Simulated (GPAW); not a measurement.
Computed results, one entry a study.

## Monolayer T-PtSe2, strain -4 %: surface electronic structure

The cell holds 3 atoms: 2 Se and 1 Pt. Cell: a = 3.575 Å, b = 3.575 Å, c = 17.531 Å, α = 90.0°, β = 90.0°, γ = 120.0°. It derives from PtSe2. How the cell was made: sheets cut from a layered crystal; 1 sheet; biaxial strain (%): -4.; then relaxed. Regions: L1, 1 atom (1 Se); L2, 1 atom (1 Pt); L3, 1 atom (1 Se). Vacuum lies along c.

| Quantity | Value |
| --- | --- |
| method | DFT, PBEsol, PAW datasets of GPAW, plane waves, scalar-relativistic |
| program | GPAW 26.7.0 |
| settings of one run | cutoff 420 eV, 12×12×1 k-mesh, Fermi-Dirac occupations, smearing width 0.02 eV, gpaw pw, DOS method Gaussian, spectral half width 0.1 eV, supercell matrix ([1, 0, 0], [0, 1, 0], [0, 0, 1]), primitive lattice ([3.57504, 0.0, 0.0], [-1.78752, 3.096075, 0.0], [0.0, 0.0, 17.531]) Å, weights of the smooth orbitals' Fourier coefficients, renormalised |
| cost | 2 runs, 2.3 min in all on 2 MPI ranks of Intel Xeon at 2.80GHz (Skylake/Cascade Lake), shared host (the runs of this entry) |
| notes | Spin–orbit coupling is left out, which matters for the heavy atoms here. The affinity uses the Kohn–Sham gap, which is too small, so the true affinity is lower and the true ionisation potential usually higher. |
| ionisation potential | 5.41 eV |
| electron affinity (Kohn–Sham) | 4.28 eV |

The valence top of monolayer T-PtSe2, strain -4 % lies 5.41 eV below the vacuum and the lowest empty level 4.28 eV. The gap on the path is indirect, from a point between Γ and M to a point between K and Γ.

[Hosts, paths, dates, database ids (printed as entryN), source tags and the programs' standing remarks are cut or masked in the printed files.]

[Maps of the electrostatic potential energy from the unnamed code leave out the sawtooth potential of an applied field or a dipole correction, so their vacuum need not be flat; work functions include it.]
